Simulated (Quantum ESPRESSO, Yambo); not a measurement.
Two runs on RbCl (Fm-3m).

```
Rb Cl
1.0
     0.00000    3.28950    3.28950
     3.28950    0.00000    3.28950
     3.28950    3.28950    0.00000
Rb Cl
1 1
Direct
  0.00000 0.00000 0.00000
  0.50000 0.50000 0.50000
```

The cell and positions come from the Crystallography Open Database and are kept as given unless a step says otherwise.

The first (Yambo, G0W0 on PBE, norm-conserving files, 4×4×4 mesh, 268 bands, screening to 217.7 eV, Godby-Needs plasmon pole) moved the gap on the mesh from 5.00 eV to 7.89 eV.

Q: What gap does the second give (Yambo, G0W0 on PBE, norm-conserving files, 4×4×4 mesh, 646 bands, screening to 340.1 eV, Godby-Needs plasmon pole)?

7.99 eV, that is +0.10 eV from the first. More bands and a higher cutoff deepen the correlation part, unequally for the two edges.

In the G0W0 run levels were corrected at 1 k point alone, so a gap called «on the mesh» is the least over those, and an edge elsewhere would be missed.

The many-body steps are scalar-relativistic: spin-orbit coupling is not in them.

Measured cost of this study's runs, whether or not they are used above (PBE, RbCl, 2 atoms, cutoff 50 Ry), all on 4 MPI ranks of Arm Neoverse V2, shared host:

| program | run | k-mesh | bands | wall time |
| --- | --- | --- | --- | --- |
| Quantum ESPRESSO's pw.x | SCF | 6×6×6 | – | 2.9 s |
| Quantum ESPRESSO's pw.x | states at fixed density | 4×4×4 | 646 | 85 s |

Each time is that of one step. Some steps read the files of earlier runs, which need not all be listed here.

[Paths, hosts, dates, memory and timing lines, banners, echoed tables and standing remarks are left out of the program output.]

[Logs are printed without paths, hosts, clocks, repeated set-up lines and the standing remarks that a program may print on its own settings, such as how far it seeks lower states.]

[Runs of the session that timed out or met a known fault of the program may be left out.]

[Hosts, paths, dates, database ids (printed as entryN), source tags and the programs' standing remarks are cut or masked in the printed files.]

[This study's Quantum ESPRESSO runs used version 7.5.]
